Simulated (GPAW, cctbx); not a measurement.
## Bonding in NiSi as X-rays see it

Question: by how much does bonding change the X-ray structure factors of NiSi, how firmly does DFT give the change, and what does a routine refinement make of it?

**Measured cell.** a = 5.186 Å, c = 5.625 Å, by powder XRD, Rietveld refinement (“Metallic Nickel Silicides: Experiments and Theory for NiSi and First Principles Calculations for Other Phases”, 2016, arxiv:1602.05840).

The start was typed in with rough parameters and relaxed. All numbers below are calculated, apart from the measured values cited.

### 1. Relax the structure

The density hangs on the geometry, so cell and atoms are relaxed first, with the symmetry held. The cutoff is set higher than for the density because stress converges slowly with plane waves.

Settings: GPAW 26.7.0, PBE, 570 eV, 7×5×4 k-points (along the axes of the calculation cell), Fermi–Dirac width 0.1 eV, spin-polarised, BFGS to 0.03 eV/Å.

```text
cell
1.0
     0.000000000   -3.360000000    0.000000000
    -5.180000000    0.000000000    0.000000000
     0.000000000    0.000000000   -5.610000000
Ni Si
4 4
Direct
0.750000000 0.992000000 0.813000000
0.250000000 0.508000000 0.313000000
0.250000000 0.008000000 0.187000000
0.750000000 0.492000000 0.687000000
0.750000000 0.820000000 0.417000000
0.250000000 0.680000000 0.917000000
0.250000000 0.180000000 0.583000000
0.750000000 0.320000000 0.083000000
```

```console
$ OMP_NUM_THREADS=1 mpirun -n 8 gpaw python run.py > gpaw.log
```

```text
BFGS:    0      -54.780838        0.164047
BFGS:    1      -54.782974        0.153484
BFGS:    2      -54.787243        0.108653
BFGS:    3      -54.787730        0.099382
...
BFGS:    8      -54.791107        0.043909
BFGS:    9      -54.791391        0.031111
BFGS:   10      -54.791545        0.024250
cell  3.3815 5.1676 5.6443  90.00 90.00 90.00
volume 98.630 A^3, largest force 0.019 eV/A, largest stress 0.27 GPa
```

After 10 steps the volume has changed by +1.0 % and the energy by -0.011 eV; the largest stress left is 0.27 GPa. It took 14 min on 8 cores of Arm Neoverse N1 (shared host), peak memory 2.9 GiB.

Relaxed structure: Pnma (no. 62), a = 5.1676 Å, b = 3.3815 Å, c = 5.6443 Å, α = 90.00°, β = 90.00°, γ = 90.00°.

| atom | mult. | x | y | z |
| --- | --- | --- | --- | --- |
| Ni1 | 4 | 0.5077 | 1/4 | 0.6891 |
| Si1 | 4 | 0.6795 | 1/4 | 0.0836 |

The relaxed a is -0.4 % from the measured value and c +0.3 %; the calculation has no thermal expansion or zero-point motion.

### 2. Density and charge transfer

X-rays see the whole electron density, so the PAW density is rebuilt with its core regions. Subtracting spherical free atoms from the same code cancels the cores and leaves the deformation density Δρ, the part due to bonding.

Settings: PBE, 450 eV, 7×5×4 k-points (along the axes of the calculation cell), Fermi–Dirac width 0.1 eV, spin-polarised; primitive cell of 8 atoms.

```console
$ OMP_NUM_THREADS=1 mpirun -n 8 gpaw python run.py > gpaw.log
```

```text
|iter:   1|       0s |  -53.766237 | +0.77 |       |  +6.0079|
|iter:   2|       8s |  -53.526670 | -0.66 | -0.90 |  +5.7388|
|iter:   3|      16s |  -53.995790 | -1.45 | -0.97 |  +4.0902|
...
|iter:  11|      77s |  -54.708263c| -5.91 | -3.74 |  -0.0025|
|iter:  12|      85s |  -54.708266c| -6.62 | -4.03c|  -0.0008|
|iter:  13|      93s |  -54.708268c| -7.47c| -4.44c|  -0.0001|
```

```text
grid (36, 54, 56)  electrons 168.000  moved by bonding 1.491 e
deformation density beyond 0.5 A of the nuclei: max 0.302, min -0.161 e/A^3
atom        x       y       z   Voronoi charge  moment
Ni1    0.7500  0.4923  0.3109     -0.161      -0.00
Ni2    0.2500  0.0077  0.8109     -0.161      -0.00
Ni3    0.2500  0.5077  0.6891     -0.161      -0.00
Ni4    0.7500  0.9923  0.1891     -0.161      -0.00
Si5    0.7500  0.3204  0.9164      0.161      -0.00
Si6    0.2500  0.1796  0.4164      0.161      -0.00
Si7    0.2500  0.6796  0.0836      0.161      -0.00
Si8    0.7500  0.8204  0.5836      0.161      -0.00
mean inner potential of superposed free atoms 23.416 V
total magnetic moment -0.000 muB
```

Deformation density in a plane through the shortest contact of the Ni atom at the origin, in 0.01 e/Å³ (clipped at ±99); x from -1.6 to 3.9 Å, y from 2.4 down to -2.4 Å:

```text
  4   3  -4   .   .   .  -8  -3  -1  -1  -3  -8   .   .  -4   3
  2   0  -6  -6   .  -6  -8  -4  -2  -2  -3  -6  -7  -5  -2   2
 -1   0  -1  -1   0   0  -2  -2  -2  -2  -1   0   0   0   0   1
 -4   0   3   6   7   5   2   0  -1  -2  -1   1   2   2   1   0
 -4   1   4   4   3   1   0   1   0  -3  -6  -5  -1   1   1   0
  1   3   2   2   .  -2   2   4   3  -4  -6   .  -6  -2   0   0
  4   3  -2   0   .   .   3   6   5  -2   .   .  -5  -3   0   0
  3   2  -2   3   .  -7   0   4   4  -2  -4   .  -4   0   1   0
  1   2   3   2  -1  -4  -1   2   3   2  -1  -2   0   2   1   0
  3   3   3   4   3   2   1   1   1   3   4   3   2   2   0  -2
  2  -1  -3  -2   1   4   2  -3  -4   0   0   2   2   2   1   1
 -2  -4   .   .  -1   5   3   3   .   .   3  -1   3   4   6   6
 -4  -5   .   .  -1   6   5   3   .   .   0   1   4   3   4   5
```

Atoms in or within 0.15 Å of the plane: Ni (0.0, 0.0), Ni (1.5, -2.3), Si (-0.8, -2.3), Si (-0.1, 2.3), Si (2.3, 0.0) Å. Dots mark points within about 0.45 Å of a nucleus; large values next to them are atomic features.

Ni gains most (-0.16 e) and Si loses most (+0.16 e), as electronegativity suggests. Such charges fall far short of formal ones, since overlapping free atoms already put density on their neighbours. Along the shortest contact from the Ni atom at the map's origin, Ni–Si at 2.29 Å, Δρ is +0.07 e/Å³ at the midpoint: a modest build-up. At the midpoints of other shortest contacts it is +0.01 (Ni–Ni, 2.67 Å) and +0.02 (Si–Si, 2.68 Å) e/Å³. Point values carry grid noise of about 0.01 e/Å³. The moments given at the start die out. The run needed 13 iterations, 1.9 min.

### 3. From the density to structure factors

The Fourier components of Δρ, added to those of the free atoms, give the static X-ray structure factors; the Mott–Bethe relation turns them into the Fourier components V of the potential that fast electrons feel.

```text
static structure factors of the conventional cell: F in electrons, V (Mott-Bethe) in volts
   h  k  l      d  |F| table  |F| free   |F| DFT   change   |V| free  |V| DFT  change %
   1  0  1  3.8115    20.121    20.094    20.326    0.232     0.634    0.478    -24.7
   0  1  1  2.9008    65.342    65.138    65.899    0.760     4.177    3.880     -7.1
   0  0  2  2.8222    46.072    45.884    46.443    0.559     2.592    2.385     -8.0
   2  0  0  2.5838    64.293    63.957    64.583    0.626     3.744    3.549     -5.2
   1  1  1  2.5295    28.788    28.853    28.921    0.069     3.838    3.817     -0.5
   1  0  2  2.4769    33.191    33.235    33.240    0.005     4.112    4.110     -0.0
   2  0  1  2.3493     6.869     6.925     6.933    0.007     1.220    1.218     -0.2
   2  1  0  2.0531    35.700    35.669    35.442   -0.227     3.627    3.671      1.2
   1  1  2  1.9982    69.622    69.289    69.106   -0.183     5.390    5.423      0.6
   2  1  1  1.9294    85.255    84.800    84.662   -0.138     6.293    6.317      0.4
   2  0  2  1.9057    68.272    67.916    67.953    0.037     5.077    5.071     -0.1
   1  0  3  1.7679    70.184    69.744    69.517   -0.228     4.675    4.709      0.7
   0  2  0  1.6908   108.482   107.992   107.566   -0.427     7.972    8.029      0.7
   2  1  2  1.6602     7.450     7.469     7.355   -0.114     0.805    0.820      1.8
```

The largest X-ray change is +0.76 e on 011, 1.2 % of |F|. For electrons V goes as (Z − F)/g², so a change of F counts against Z − F, which is small at low angle and wherever the atoms' terms cancel: |V| of 101 moves by -24.7 % (0.63 to 0.48 V) against +1.2 % in |F|. The last three rows still change by up to 0.43 e; the table stops while the angles are still low. The tabulated Hartree–Fock atoms differ from the free DFT atoms by up to 0.49 e, so the choice of reference atom matters too.

### 4. Which functional?

The same geometry is run with other functionals, to see whether the bonding signal is larger than the spread between approximations. Free atoms are LDA for LDA and PBE otherwise; meta-GGAs and hybrids keep PBE cores. Any other changed setting is in the row's label.

```
                 run  ΔF 011 (e)  ΔF 200 (e)  ΔF 002 (e)  q(Ni) (e)  moved (e)     time
                 PBE      +0.760      +0.626      +0.559     -0.161      1.491  1.9 min
                 LDA      +0.791      +0.658      +0.582     -0.169      1.492  1.8 min
                RPBE      +0.762      +0.635      +0.564     -0.159      1.508  1.9 min
              r2SCAN      +0.858      +0.730      +0.640     -0.176      1.648    6 min
          PBE 300 eV      +0.746      +0.611      +0.549     -0.159      1.490     61 s
          PBE 650 eV      +0.761      +0.627      +0.560     -0.161      1.493  2.4 min
           PBE 3×2×2      +0.766      +0.645      +0.591     -0.164      1.509     25 s
PBE 150 eV (unsound)      +0.871      +0.726      +0.640     -0.258      2.013     28 s
```

At the base's settings ΔF(011) spans +0.760 to +0.858 e, a spread of 13 % of the PBE value; over the three listed reflections the spread is at most 17 %, so sign and size hold across the functionals. The run marked unsound (cutoff far too low) misses ΔF(011) by 0.111 e. Times are from shared hosts.

### 5. Refining ordinary atoms against data with bonding

Routine crystallography fits spherical atoms. To see the bias, intensities are simulated from tabulated atoms plus the DFT change ΔF, so that bonding alone can misfit (3090 reflections of the full sphere, merged to the counts below, to 0.5 Å, 0.5 % proportional noise plus counting noise, assumed isotropic U as listed, Δρ smeared by the mean U) and refined with cctbx over different ranges.

```
                    range  data      R1  GooF  U Ni1 (true 0.0036)  U Si1 (true 0.0044)  largest shift (Å)  Δρ max, min (e/Å³)
                 all data   461  0.0056  1.15               0.0036               0.0044             0.0001         0.26, -0.23
 low resolution, d > 0.84   100  0.0046  1.45               0.0037               0.0044             0.0003         0.08, -0.12
     high order, d < 0.75   317  0.0066  1.05               0.0036               0.0044             0.0002         0.21, -0.24
occupancies free, d > 0.7   172  0.0046  1.27               0.0037               0.0042             0.0003         0.13, -0.18
```

With all data GooF is 1.15, diluted by the many high-angle data; the misfit shows at low resolution; the top residual peak, near noise level, lies 0.51 Å from Ni and 1.97 Å from Si. No U is off by more than 3 s.u. at low resolution. With Ni1 held at 1 and the scale free, the other occupancies refine to Si1 0.993(0.002), on sites that are all full: they absorb part of the misfit, and only ratios to the fixed site mean anything.

### 6. Answer

Bonding moves 1.49 e in the primitive cell of NiSi and changes the structure factors of the conventional cell in the table above by at most 0.76 e (011, 1.2 %), and among reflections above 2 % of the strongest by up to 1.5 % (212). The shortest bond, Ni–Si, has Δρ = +0.07 e/Å³ at its midpoint. At the base's settings ΔF(011) spans +0.760 to +0.858 e, a spread of 13 % of the PBE value; over the three listed reflections the spread is at most 17 %, so sign and size hold across the functionals. With all data GooF is 1.15, diluted by the many high-angle data. Limits: static density, frozen cores, no spin–orbit coupling.

[Outputs are excerpts: Python notices, other lines and further rows are left out; steps that failed or that the build refused (PBEsol, TPSS) are not shown.]

[Logs are printed without paths, hosts, clocks, repeated set-up lines and the standing remarks that a program may print on its own settings, such as how far it seeks lower states.]
